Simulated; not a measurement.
**The vacancy V_O (site 2) in LiLaO2 (P2_1/c) at charge −1**

How does the lattice of LiLaO2 (P2_1/c) respond to V_O (site 2) at charge −1, and which states lie at the filling edge? The model is a cell of 64 host atoms with 1 O taken out.

Method: plane-wave PAW DFT, PBEsol; relaxation and single points of a defect supercell at fixed charge in a uniform background.

**1. Starting point**

The cell holds 63 atoms: 16 Li, 16 La and 31 O. Cell: a = 10.981 Å, b = 9.563 Å, c = 10.981 Å, α = 111.2°, β = 111.8°, γ = 111.1°. It derives from LiLaO2 (space group P2_1/c). Nearest the centre at fractional (0.388, 0.303, 0.175): Li14 at 2.13 Å, Li1 at 2.13 Å, La18 at 2.46 Å, La29 at 2.48 Å, La28 at 2.53 Å, La21 at 2.54 Å, O33 at 2.92 Å, O36 at 2.92 Å. The cell carries charge −1.

Screening for the image-charge correction: ε∞ = (4.50, 4.58, 4.51), ε0 = principal values (19.87, 20.07, 24.42), from a response run on this crystal (DFPT, PBEsol) at that run's own cell.

The cell's shortest repeat is 9.6 Å.

The total moment is held at 1 μB.

**2. Geometry, PBEsol**

Each atom starts 0.05 Å or so off its site in a random direction. Forces are taken at one point at (¼, ¼, ¼). The cell holds 1 electron more than the neutral one, with a uniform background that keeps it neutral on the whole. The electron count is odd, so at least one spin is unpaired; this run locks the moment at 1 μB.

File qm1_M1.relax/input.yaml:

```yaml
crystal:
  lattice:
    - [-7.10172383, 6.15869257, 5.67639954]
    - [4.55785073, -6.15869257, 5.72242795]
    - [7.10172383, 6.15869257, -5.67639954]
  atoms:
    - { symbol: Li, position: [0.33570452, 0.3238903, 0.34722589] }
    - { symbol: Li, position: [0.33570452, 0.8238903, 0.84722589] }
    - { symbol: Li, position: [0.83570452, 0.3238903, 0.84722589] }
    - { symbol: Li, position: [0.83570452, 0.8238903, 0.34722589] }
    - { symbol: Li, position: [0.02333559, 0.4261097, 0.26181421] }
    - { symbol: Li, position: [0.02333559, 0.9261097, 0.76181421] }
    - { symbol: Li, position: [0.52333559, 0.4261097, 0.76181421] }
    - { symbol: Li, position: [0.52333559, 0.9261097, 0.26181421] }
    - { symbol: Li, position: [0.16429548, 0.1761097, 0.65277411] }
    - { symbol: Li, position: [0.16429548, 0.6761097, 0.15277411] }
    - { symbol: Li, position: [0.66429548, 0.1761097, 0.15277411] }
    - { symbol: Li, position: [0.66429548, 0.6761097, 0.65277411] }
    - { symbol: Li, position: [0.47666441, 0.0738903, 0.73818579] }
    - { symbol: Li, position: [0.47666441, 0.5738903, 0.23818579] }
    - { symbol: Li, position: [0.97666441, 0.0738903, 0.23818579] }
    - { symbol: Li, position: [0.97666441, 0.5738903, 0.73818579] }
    - { symbol: La, position: [0.31346854, 0.49787746, 0.61403179] }
    - { symbol: La, position: [0.31346854, 0.99787746, 0.11403179] }
    - { symbol: La, position: [0.81346854, 0.49787746, 0.11403179] }
    - { symbol: La, position: [0.81346854, 0.99787746, 0.61403179] }
    - { symbol: La, position: [0.11615433, 0.25212254, 0.06559107] }
    - { symbol: La, position: [0.11615433, 0.75212254, 0.56559107] }
    - { symbol: La, position: [0.61615433, 0.25212254, 0.56559107] }
    - { symbol: La, position: [0.61615433, 0.75212254, 0.06559107] }
    - { symbol: La, position: [0.18653146, 0.00212254, 0.38596821] }
    - { symbol: La, position: [0.18653146, 0.50212254, 0.88596821] }
    - { symbol: La, position: [0.68653146, 0.00212254, 0.88596821] }
    - { symbol: La, position: [0.68653146, 0.50212254, 0.38596821] }
    - { symbol: La, position: [0.38384567, 0.24787746, 0.93440893] }
    - { symbol: La, position: [0.38384567, 0.74787746, 0.43440893] }
    - { symbol: La, position: [0.88384567, 0.24787746, 0.43440893] }
    - { symbol: La, position: [0.88384567, 0.74787746, 0.93440893] }
    - { symbol: O, position: [0.12729314, 0.05250471, 0.16469353] }
    - { symbol: O, position: [0.12729314, 0.55250471, 0.66469353] }
    - { symbol: O, position: [0.62729314, 0.05250471, 0.66469353] }
    - { symbol: O, position: [0.62729314, 0.55250471, 0.16469353] }
    - { symbol: O, position: [0.11218881, 0.19749529, 0.82478842] }
    - { symbol: O, position: [0.11218881, 0.69749529, 0.32478842] }
    - { symbol: O, position: [0.61218881, 0.19749529, 0.32478842] }
    - { symbol: O, position: [0.61218881, 0.69749529, 0.82478842] }
    - { symbol: O, position: [0.37270686, 0.44749529, 0.83530647] }
    - { symbol: O, position: [0.37270686, 0.94749529, 0.33530647] }
    - { symbol: O, position: [0.87270686, 0.44749529, 0.33530647] }
    - { symbol: O, position: [0.87270686, 0.94749529, 0.83530647] }
    - { symbol: O, position: [0.38781119, 0.80250471, 0.67521158] }
    - { symbol: O, position: [0.88781119, 0.30250471, 0.67521158] }
    - { symbol: O, position: [0.88781119, 0.80250471, 0.17521158] }
    - { symbol: O, position: [0.08328271, 0.18499896, 0.47130777] }
    - { symbol: O, position: [0.08328271, 0.68499896, 0.97130777] }
    - { symbol: O, position: [0.58328271, 0.18499896, 0.97130777] }
    - { symbol: O, position: [0.58328271, 0.68499896, 0.47130777] }
    - { symbol: O, position: [0.28630881, 0.06500104, 0.64828375] }
    - { symbol: O, position: [0.28630881, 0.56500104, 0.14828375] }
    - { symbol: O, position: [0.78630881, 0.06500104, 0.14828375] }
    - { symbol: O, position: [0.78630881, 0.56500104, 0.64828375] }
    - { symbol: O, position: [0.41671729, 0.31500104, 0.52869223] }
    - { symbol: O, position: [0.41671729, 0.81500104, 0.02869223] }
    - { symbol: O, position: [0.91671729, 0.31500104, 0.02869223] }
    - { symbol: O, position: [0.91671729, 0.81500104, 0.52869223] }
    - { symbol: O, position: [0.21369119, 0.43499896, 0.35171625] }
    - { symbol: O, position: [0.21369119, 0.93499896, 0.85171625] }
    - { symbol: O, position: [0.71369119, 0.43499896, 0.85171625] }
    - { symbol: O, position: [0.71369119, 0.93499896, 0.35171625] }
  host:
    repeats: [1, 1, 1]
    atoms:
      - { symbol: Li, position: [0.33570452, 0.3238903, 0.34722589] }
      - { symbol: Li, position: [0.33570452, 0.8238903, 0.84722589] }
      # ... 62 more atoms of the perfect host
total_charge: -1
basis:
  ecutwfc: 420
  xc_grid: 2
hamiltonian:
  xc: pbesol
kpoints:
  mp_grid: { grid: [1, 1, 1], shift: [0.25, 0.25, 0.25] }
magnetization:
  spin_polarized: true
  initial_magnetization: 1
  spin_locking: { lock_magnetization: hard }
scf:
  occupations: { method: fixed }
  max_iter: 80
output:
  forces: true
  charged_corrections:
    epsilon: [4.5, 4.58, 4.51]
    static_epsilon: [[20.94, 0.0, 1.74], [0.0, 19.87, 0.0], [1.74, 0.0, 23.55]]
    defect_position: [0.387811, 0.302505, 0.175212]
relax:
  f_tol: 0.02
  max_steps: 80
  random_displacement: { amplitude: 0.05, seed: 8609 }
checkpoint:
  write: "../qm1_M1.relax.run"
  compress: false
  write_wavefunctions: true
  write_every: 100000
```

Launch:

```
dft run input.yaml --threads 4 --pin off --max-ram 7536MiB --backend cpu --events-out ev --progress --plain --runs-dir out
```

Numbers of over 12 decimals in the logs are rounded to 6 here.

Output:

```text
[... repeated set-up lines and file paths are left out, and long positions are rounded to six places ...]
Engine: dft, x86_64-unknown-linux-gnu
Pseudopotentials: kind: paw
Pseudopotential: Li, paw, valence charge 3, recommended cutoff 420 eV (normal), Li.paw
Pseudopotential: La, paw, valence charge 11, recommended cutoff 420 eV (normal), La.paw
Pseudopotential: O, paw, valence charge 6, recommended cutoff 420 eV (normal), O.paw
Functional definition: PBEsol
  exchange = pbesol_x
  correlation = pbesol_c
Crystal: 63 atoms, lattice volume = 819.245 Å³
Basis set: ecut = 420 eV, 16015 PW (Γ), exchange–correlation on 150×128×150 points (8 copies of the dense FFT grid, shifted against one another)
Bands: 269, of which v1, the nominal top of the filled ones, is band 206 counted from 1 (205 counted from 0)
Symmetry: 1 space group operations
k-points: 1
Non-local potential: Li, projectors of the file, l = 0: 3, l = 1: 2, l = 2: 1
Non-local potential: La, projectors of the file, l = 0: 3, l = 1: 2, l = 2: 2, l = 3: 3
Non-local potential: O, projectors of the file, l = 0: 2, l = 1: 2, l = 2: 1
PAW form: soft (Blöchl's): semilocal exchange-correlation on the pseudo side does not see the compensation charge
PAW frozen core: La, regenerated for the run's functional, and the local potential with it (the file was generated under x = pbe(κ = 0.804, μ = 0.219515), c = pbe(β = 0.066725))
PAW frozen core: O, regenerated for the run's functional, and the local potential with it (the file was generated under x = pbe(κ = 0.804, μ = 0.219515), c = pbe(β = 0.066725))
PAW one-centre angular grid: Li, 110 points (default); XC on 64 Gauss nodes
PAW one-centre angular grid: La, 590 points (default); XC on 64 Gauss nodes
PAW one-centre angular grid: O, 110 points (default); XC on 64 Gauss nodes
Initial density: superposition of atomic densities (chi_scale 0.1, normalization cell, long waves kept (reshape's long-wave potential 0.22 eV rms))
Starting moments: Σ|m| = 1 μB on 63 of 63 sites
Initial wavefunctions: pseudopotential atomic-orbital guess
Functional: x = pbesol(κ = 0.804, μ = 0.123457), c = pbesol(β = 0.046)
SCF iter   1: F=—  HF=-119309.136034 eV  |F-HF|=—  |Δ(HF+E_count)|=         —  Δρ=4.03e-2 (↑4.03e-2 ↓3.74e-2)  dr2=6.18e1  dr2_m=1.34e-1  M=1.000 μB ∫|m|=1.053 μB  β_m=0.30  ethr=3.10e-3  ⟨swp⟩=4.0  Hψ=1786  notcnv=0  defer=116
preconditioner: auto → Resta (q_TF=auto, 2.432 Å⁻¹)  ε∞=6.0  [insulator: Δε(μ)=0.068 eV  Ē_g=10.813 eV  n_scr=198 (ndim 8)  ℏωp=24.2 eV  f_vac=0.000  ε∞_Penn≈6.0]
spin=Collinear: Resta preconditioning applied to the charge; magnetization (m = ρ↑ − ρ↓) channel mixes plain (no charge-response kernel on spin).
SCF iter   2: F=—  HF=-119300.199909 eV  |F-HF|=—  |Δ(HF+E_count)|=    8.94e0  Δρ=1.47e-2 (↑1.47e-2 ↓1.44e-2)  dr2=1.19e1  dr2_m=3.05e-2  M=1.000 μB ∫|m|=1.021 μB  β_m=0.36  ethr=3.10e-3  ⟨swp⟩=4.5  Hψ=876  notcnv=0  defer=121
SCF iter   3: F=—  HF=-119299.195642 eV  |F-HF|=—  |Δ(HF+E_count)|=    1.00e0  Δρ=9.05e-3 (↑8.94e-3 ↓9.05e-3)  dr2=4.67e0  dr2_m=8.23e-3  M=1.000 μB ∫|m|=1.025 μB  β_m=0.62  ethr=2.90e-3  ⟨swp⟩=5.0  Hψ=591  notcnv=0  defer=122
SCF iter   4: F=—  HF=-119298.779841 eV  |F-HF|=—  |Δ(HF+E_count)|=   4.16e-1  Δρ=4.13e-3 (↑4.13e-3 ↓3.40e-3)  dr2=6.92e-1  dr2_m=1.03e-2  M=1.000 μB ∫|m|=1.090 μB  β_m=0.59  ethr=1.14e-3  ⟨swp⟩=7.0  Hψ=797  notcnv=0  defer=121
SCF iter   5: F=—  HF=-119298.702975 eV  |F-HF|=—  |Δ(HF+E_count)|=   7.69e-2  Δρ=1.55e-3 (↑1.55e-3 ↓1.31e-3)  dr2=1.19e-1  dr2_m=1.54e-3  M=1.000 μB ∫|m|=1.093 μB  β_m=0.74  ethr=1.68e-4  ⟨swp⟩=6.0  Hψ=769  notcnv=0  defer=123
SCF iter   6: F=—  HF=-119298.714098 eV  |F-HF|=—  |Δ(HF+E_count)|=   1.11e-2  Δρ=1.06e-3 (↑1.06e-3 ↓1.02e-3)  dr2=3.28e-2  dr2_m=1.81e-4  M=1.000 μB ∫|m|=1.113 μB  β_m=0.68  ethr=2.89e-5  ⟨swp⟩=6.5  Hψ=799  notcnv=0  defer=123
SCF iter   7: F=—  HF=-119298.711232 eV  |F-HF|=—  |Δ(HF+E_count)|=   2.87e-3  Δρ=3.71e-4 (↑3.71e-4 ↓3.32e-4)  dr2=4.27e-3  dr2_m=1.25e-4  M=1.000 μB ∫|m|=1.123 μB  β_m=0.75  ethr=7.97e-6  ⟨swp⟩=5.5  Hψ=733  notcnv=0  defer=123
SCF iter   8: F=—  HF=-119298.712550 eV  |F-HF|=—  |Δ(HF+E_count)|=   1.32e-3  Δρ=2.44e-4 (↑2.44e-4 ↓1.10e-4)  dr2=1.94e-3  dr2_m=1.18e-4  M=1.000 μB ∫|m|=1.134 μB  β_m=0.88  ethr=1.04e-6  ⟨swp⟩=5.0  Hψ=913  notcnv=0  defer=123
SCF iter   9: F=—  HF=-119298.713083 eV  |F-HF|=—  |Δ(HF+E_count)|=   5.33e-4  Δρ=1.30e-4 (↑1.30e-4 ↓1.06e-4)  dr2=4.51e-4  dr2_m=2.70e-5  M=1.000 μB ∫|m|=1.146 μB  β_m=0.94  ethr=4.71e-7  ⟨swp⟩=5.0  Hψ=795  notcnv=0  defer=123
SCF iter  10: F=—  HF=-119298.713308 eV  |F-HF|=—  |Δ(HF+E_count)|=   2.25e-4  Δρ=1.62e-4 (↑1.62e-4 ↓1.14e-4)  dr2=8.11e-4  dr2_m=2.71e-5  M=1.000 μB ∫|m|=1.154 μB  β_m=0.85  ethr=1.10e-7  ⟨swp⟩=4.5  Hψ=857  notcnv=0  defer=123
SCF iter  11: F=—  HF=-119298.713299 eV  |F-HF|=—  |Δ(HF+E_count)|=   9.09e-6  Δρ=5.96e-5 (↑5.96e-5 ↓3.36e-5)  dr2=1.21e-4  dr2_m=5.09e-6  M=1.000 μB ∫|m|=1.160 μB  β_m=0.92  ethr=1.10e-7  ⟨swp⟩=4.0  Hψ=777  notcnv=0  defer=123
SCF iter  12: F=—  HF=-119298.713307 eV  |F-HF|=—  |Δ(HF+E_count)|=   8.02e-6  Δρ=4.39e-5 (↑4.39e-5 ↓2.86e-5)  dr2=7.18e-5  dr2_m=2.73e-6  M=1.000 μB ∫|m|=1.167 μB  β_m=0.82  ethr=2.93e-8  ⟨swp⟩=5.0  Hψ=878  notcnv=0  defer=123
SCF iter  13: F=—  HF=-119298.713308 eV  |F-HF|=—  |Δ(HF+E_count)|=   5.12e-7  Δρ=1.34e-5 (↑1.34e-5 ↓6.84e-6)  dr2=7.84e-6  dr2_m=2.98e-7  M=1.000 μB ∫|m|=1.165 μB  β_m=0.91  ethr=2.43e-9  ⟨swp⟩=4.0  Hψ=1932  notcnv=0
SCF iter  14: F=-119298.713307 eV  HF=-119298.713308 eV  |F-HF|=1.04e-6  |Δ(HF+E_count)|=   5.32e-7  Δρ=6.76e-6 (↑6.76e-6 ↓6.51e-6)  dr2=1.29e-6  dr2_m=1.82e-8  M=1.000 μB ∫|m|=1.164 μB  ethr=1.91e-9  ⟨swp⟩=6.5  Hψ=1337  notcnv=0
SCF 1 converged in 14 iterations: F = -119298.713307 eV  dr2 = 1.29e-6
  greatest PAW one-centre occupation: 1.000 electrons in one spin orbital (limit 2), on the Li atom at site 6 (counted from 0), in its partial waves of l = 0
relax step   1: F+E_penalty+E_count = -119298.71330703 eV  Δ(F+E_penalty+E_count) = +0.000e0 eV  max|allowed force component| = 9.184e-1 eV/Å  Δτ_max = 0.0000 Å  (14 SCF iters, dr2 threshold 1.00e-5 eV, accepted)
[... the SCF cycles and remarks between the steps are left out from here to the last step ...]
relax step   2: F+E_penalty+E_count = -119298.44391310 eV  Δ(F+E_penalty+E_count) = +2.694e-1 eV  max|allowed force component| = 1.331e0 eV/Å  Δτ_max = 0.1949 Å  (10 SCF iters, dr2 threshold 5.27e-5 eV, rejected (line search))
relax step   3: F+E_penalty+E_count = -119299.37390045 eV  Δ(F+E_penalty+E_count) = -6.606e-1 eV  max|allowed force component| = 3.366e-1 eV/Å  Δτ_max = 0.0974 Å  (13 SCF iters, accepted)
relax step   4: F+E_penalty+E_count = -119299.48615615 eV  Δ(F+E_penalty+E_count) = -1.123e-1 eV  max|allowed force component| = 2.253e-1 eV/Å  Δτ_max = 0.1000 Å  (8 SCF iters, dr2 threshold 7.08e-6 eV, accepted)
relax step   5: F+E_penalty+E_count = -119299.40755753 eV  Δ(F+E_penalty+E_count) = +7.860e-2 eV  max|allowed force component| = 3.341e-1 eV/Å  Δτ_max = 0.1500 Å  (9 SCF iters, dr2 threshold 6.82e-6 eV, rejected (line search))
relax step   6: F+E_penalty+E_count = -119299.51806578 eV  Δ(F+E_penalty+E_count) = -3.191e-2 eV  max|allowed force component| = 3.985e-2 eV/Å  Δτ_max = 0.0733 Å  (12 SCF iters, accepted)
relax step   7: F+E_penalty+E_count = -119299.51994997 eV  Δ(F+E_penalty+E_count) = -1.884e-3 eV  max|allowed force component| = 2.535e-2 eV/Å  Δτ_max = 0.0115 Å  (9 SCF iters, accepted)
relax step   8: F+E_penalty+E_count = -119299.51907407 eV  Δ(F+E_penalty+E_count) = +8.759e-4 eV  max|allowed force component| = 3.628e-2 eV/Å  Δτ_max = 0.0227 Å  (7 SCF iters, rejected (line search))
SCF iter   1: F=—  HF=-119299.521231 eV  |F-HF|=—  |Δ(HF+E_count)|=         —  Δρ=2.62e-4 (↑2.56e-4 ↓2.62e-4)  dr2=2.01e-3  dr2_m=6.16e-6  M=1.000 μB ∫|m|=1.281 μB  β_m=0.30  ethr=4.69e-6  ⟨swp⟩=5.0  Hψ=1026  notcnv=0  defer=123
SCF iter   2: F=—  HF=-119299.521051 eV  |F-HF|=—  |Δ(HF+E_count)|=   1.81e-4  Δρ=1.79e-4 (↑1.73e-4 ↓1.79e-4)  dr2=9.23e-4  dr2_m=3.00e-6  M=1.000 μB ∫|m|=1.281 μB  β_m=0.58  ethr=4.90e-7  ⟨swp⟩=1.0  Hψ=554  notcnv=0  defer=122
SCF iter   3: F=—  HF=-119299.520912 eV  |F-HF|=—  |Δ(HF+E_count)|=   1.38e-4  Δρ=5.56e-5 (↑5.45e-5 ↓5.56e-5)  dr2=1.11e-4  dr2_m=1.51e-7  M=1.000 μB ∫|m|=1.281 μB  β_m=0.56  ethr=2.25e-7  ⟨swp⟩=2.0  Hψ=723  notcnv=0  defer=112
SCF iter   4: F=—  HF=-119299.520882 eV  |F-HF|=—  |Δ(HF+E_count)|=   3.06e-5  Δρ=1.53e-5 (↑1.53e-5 ↓1.52e-5)  dr2=8.98e-6  dr2_m=2.39e-8  M=1.000 μB ∫|m|=1.282 μB  β_m=0.72  ethr=2.69e-8  ⟨swp⟩=2.0  Hψ=615  notcnv=0  defer=112
SCF iter   5: F=—  HF=-119299.520938 eV  |F-HF|=—  |Δ(HF+E_count)|=   5.60e-5  Δρ=4.59e-6 (↑4.44e-6 ↓4.59e-6)  dr2=6.86e-7  dr2_m=3.67e-9  M=1.000 μB ∫|m|=1.282 μB  β_m=0.82  ethr=2.18e-9  ⟨swp⟩=2.0  Hψ=837  notcnv=0  defer=112
SCF iter   6: F=—  HF=-119299.520938 eV  |F-HF|=—  |Δ(HF+E_count)|=   2.10e-7  Δρ=2.44e-6 (↑2.43e-6 ↓2.44e-6)  dr2=1.78e-7  dr2_m=7.71e-10  M=1.000 μB ∫|m|=1.282 μB  β_m=0.76  ethr=2.43e-11  ⟨swp⟩=5.0  Hψ=1782  notcnv=0
SCF iter   7: F=-119299.520938 eV  HF=-119299.520938 eV  |F-HF|=2.14e-8  |Δ(HF+E_count)|=  2.62e-10  Δρ=1.20e-6 (↑1.19e-6 ↓1.20e-6)  dr2=4.06e-8  dr2_m=3.22e-10  M=1.000 μB ∫|m|=1.282 μB  ethr=2.43e-11  ⟨swp⟩=4.0  Hψ=1391  notcnv=0
SCF 9 converged in 7 iterations: F = -119299.520938 eV  dr2 = 4.06e-8
relax step   9: F+E_penalty+E_count = -119299.52093809 eV  Δ(F+E_penalty+E_count) = -9.881e-4 eV  max|allowed force component| = 1.003e-2 eV/Å  Δτ_max = 0.0111 Å  (7 SCF iters, accepted)
NSCF: frozen V_eff on 1 k-points
the band table was solved once a step of the walk had ended and its energy, with any forces and stress, was formed, with the checks that follow a solve (2769 applications of the Hamiltonian). They found nothing against the state; [...]
SCF converged after 7 iterations
Stability checked in part: among states of this total moment the steps that led to this state did not find it unstable. No probe was made; neither looks for a lower state of another moment (fixed_total_moment; see scf.lower_state_search)
Magnetization: 1.0000 μB (206.0000 up, 205.0000 down)
Absolute magnetization: 1.2927 μB (∫|ρ↑−ρ↓|, with the PAW one-centre terms)
Spin contamination: 0.0512 ħ² per cell (⟨S²⟩ above its minimum at these occupations)
Per-site moments (μB) at R_I (Å): [(0.015497, 0.782303), (0.000171466, 0.785133), (0.000533755, 0.794929), [... 60 left out ...]
Free energy (F): -119299.520938 eV
Harris-Foulkes:  -119299.520938 eV  (|F-HF|=2.14e-8)
Internal energy: -119299.520938 eV  (E = F + TS)
E sigma→0 (E₀):  -119299.520938 eV
Fermi energy:    12.061463 (↑ 12.061463, ↓ 11.746186) eV
--- Per-component energies (eV) ---
  E_band       = -1308.172893
  E_kinetic    = 8914.665365
  E_local      = -16187.316189  (includes V_loc(G=0)·N_el)
  E_nonlocal   = 2541.120602
  E_hartree    = 5657.393189
  E_xc         = -4695.504145
  E_vxc        = -5545.096555  (∫ρ·V_xc dr)
  E_paw        = -90306.273934  (= ΣΔE_a)
  E_vpaw       = -2346.408111  (= ΣTr[D̂ρ^β])
  E_aug_tail   = 0.075094  (compensation charges beyond the density's cutoff)
  E_ewald      = -25227.486995
  E_core_change = 3.806076  (= ΣΔE_core)
  E_smearing   = -0.000000  (= −TS)
  E_closure    = 0.000000  (closes the sum)
  E_deformation_potential = -20.501500  (in the stress; not in F)
  Σ components = -119299.520938   (vs F -119299.520938, Δ=0.00e0)
--- Forces (eV/Å), atoms counted from 1 ---
  atom   1  Li     0.00060918    -0.00190014     0.00043173
  atom   2  Li     0.00029510     0.00158244     0.00345821
  [... 11 atoms left out ...]
  atom  14  Li     0.00322228    -0.00168129     0.00470787
  [... 3 atoms left out ...]
  atom  18  La     0.00015371     0.00188893    -0.00061816
  [... 2 atoms left out ...]
  atom  21  La    -0.00181703    -0.00361453     0.00661907
  [... 6 atoms left out ...]
  atom  28  La     0.00174897     0.00483017    -0.00712500
  atom  29  La    -0.00293535     0.00167651     0.00296040
  [... 3 atoms left out ...]
  atom  33  O      0.00412509     0.00443007    -0.00128896
  [... 2 atoms left out ...]
  atom  36  O     -0.00243330    -0.00237252    -0.00121843
  [... 14 atoms left out ...]
  atom  51  O      0.00070728    -0.00096891    -0.00113089
  [... 9 atoms left out ...]
  atom  61  O     -0.00851692    -0.01002500    -0.00116362
  [... 2 atoms left out ...]
  max |Σ_I F_I| component: 1.27e-5 eV/Å
--- Charged-cell corrections in eV (Makov–Payne, q = -1.000 e, ε = [[20.940, 0.000, 1.740], [0.000, 19.870, 0.000], [1.740, 0.000, 23.550]]) ---
  F (periodic)     = -119299.520938  (uncorrected; the corrections below are reported, never added to it)
  E_corr1          = +0.103348  (monopole, q²α_M/2ε̄L, of the cell on which ε is isotropic)
  F Makov-Payne    = -119299.417590  (F + E_corr1; no measured alignment; for a localised charge, not one spread in a band: unchecked)
  no potential alignment in this run, which stands beside a crystal: run the host's input off dft write-host-input, and read the two finished runs by dft place-levels (neither reads a slab, a wire or a sheet, whose cell leaves a vacuum)
--- Band table (eV) ---
  k-point 0 ↑: bands = ["-34.1486", "-34.1245", "-34.1199", "-34.1129", [... 261 left out ...] "13.9537", "13.9601", "13.9761", "13.9817"]
  k-point 0 ↓: bands = ["-34.1481", "-34.1234", "-34.1199", "-34.1132", [... 261 left out ...] "13.9634", "13.9754", "13.9868", "13.9924"]
--- Relaxed structure (9 steps of the walk, 6 accepted, 0 SCFs on fresh bases) ---
  F+E_penalty+E_count = -119299.52093809 eV   max|allowed force component| = 1.003e-2 eV/Å
  atoms:
    - { symbol: Li, position: [0.330874, 0.313130, 0.355088] }
    - { symbol: Li, position: [0.334090, 0.823372, 0.847047] }
    [... 11 atoms left out ...]
    - { symbol: Li, position: [0.495590, 0.606105, 0.246192] }
    [... 3 atoms left out ...]
    - { symbol: La, position: [0.316506, 0.997958, 0.116085] }
    [... 2 atoms left out ...]
    - { symbol: La, position: [0.116159, 0.253957, 0.068590] }
    [... 6 atoms left out ...]
    - { symbol: La, position: [0.687335, 0.500211, 0.386275] }
    - { symbol: La, position: [0.387812, 0.249988, 0.932439] }
    [... 3 atoms left out ...]
    - { symbol: O, position: [0.128677, 0.056723, 0.166918] }
    [... 2 atoms left out ...]
    - { symbol: O, position: [0.623641, 0.549815, 0.162701] }
    [... 14 atoms left out ...]
    - { symbol: O, position: [0.588828, 0.694196, 0.473023] }
    [... 9 atoms left out ...]
    - { symbol: O, position: [0.214129, 0.936047, 0.852368] }
    [... 2 atoms left out ...]
```

Run time: 4.2 min. Hardware: 4 threads of Intel Xeon Platinum 8259CL at 2.50GHz (Skylake/Cascade Lake), shared host; peak memory 2.6 GiB; 16 min of CPU time.

(Part 1 of 3 ends here.)

[Logs are printed without paths, hosts, clocks, repeated set-up lines and the standing remarks that a program may print on its own settings, such as how far it seeks lower states.]

[Hosts, paths, dates, database ids (printed as entryN), source tags and the programs' standing remarks are cut or masked in the printed files.]

[A defect's name tells the site on which it was built; relaxed atoms can leave that site.]

[For some hosts the program warned that the k-mesh of the response run may be too coarse for force constants and the static dielectric constant; such warnings are not shown here.]
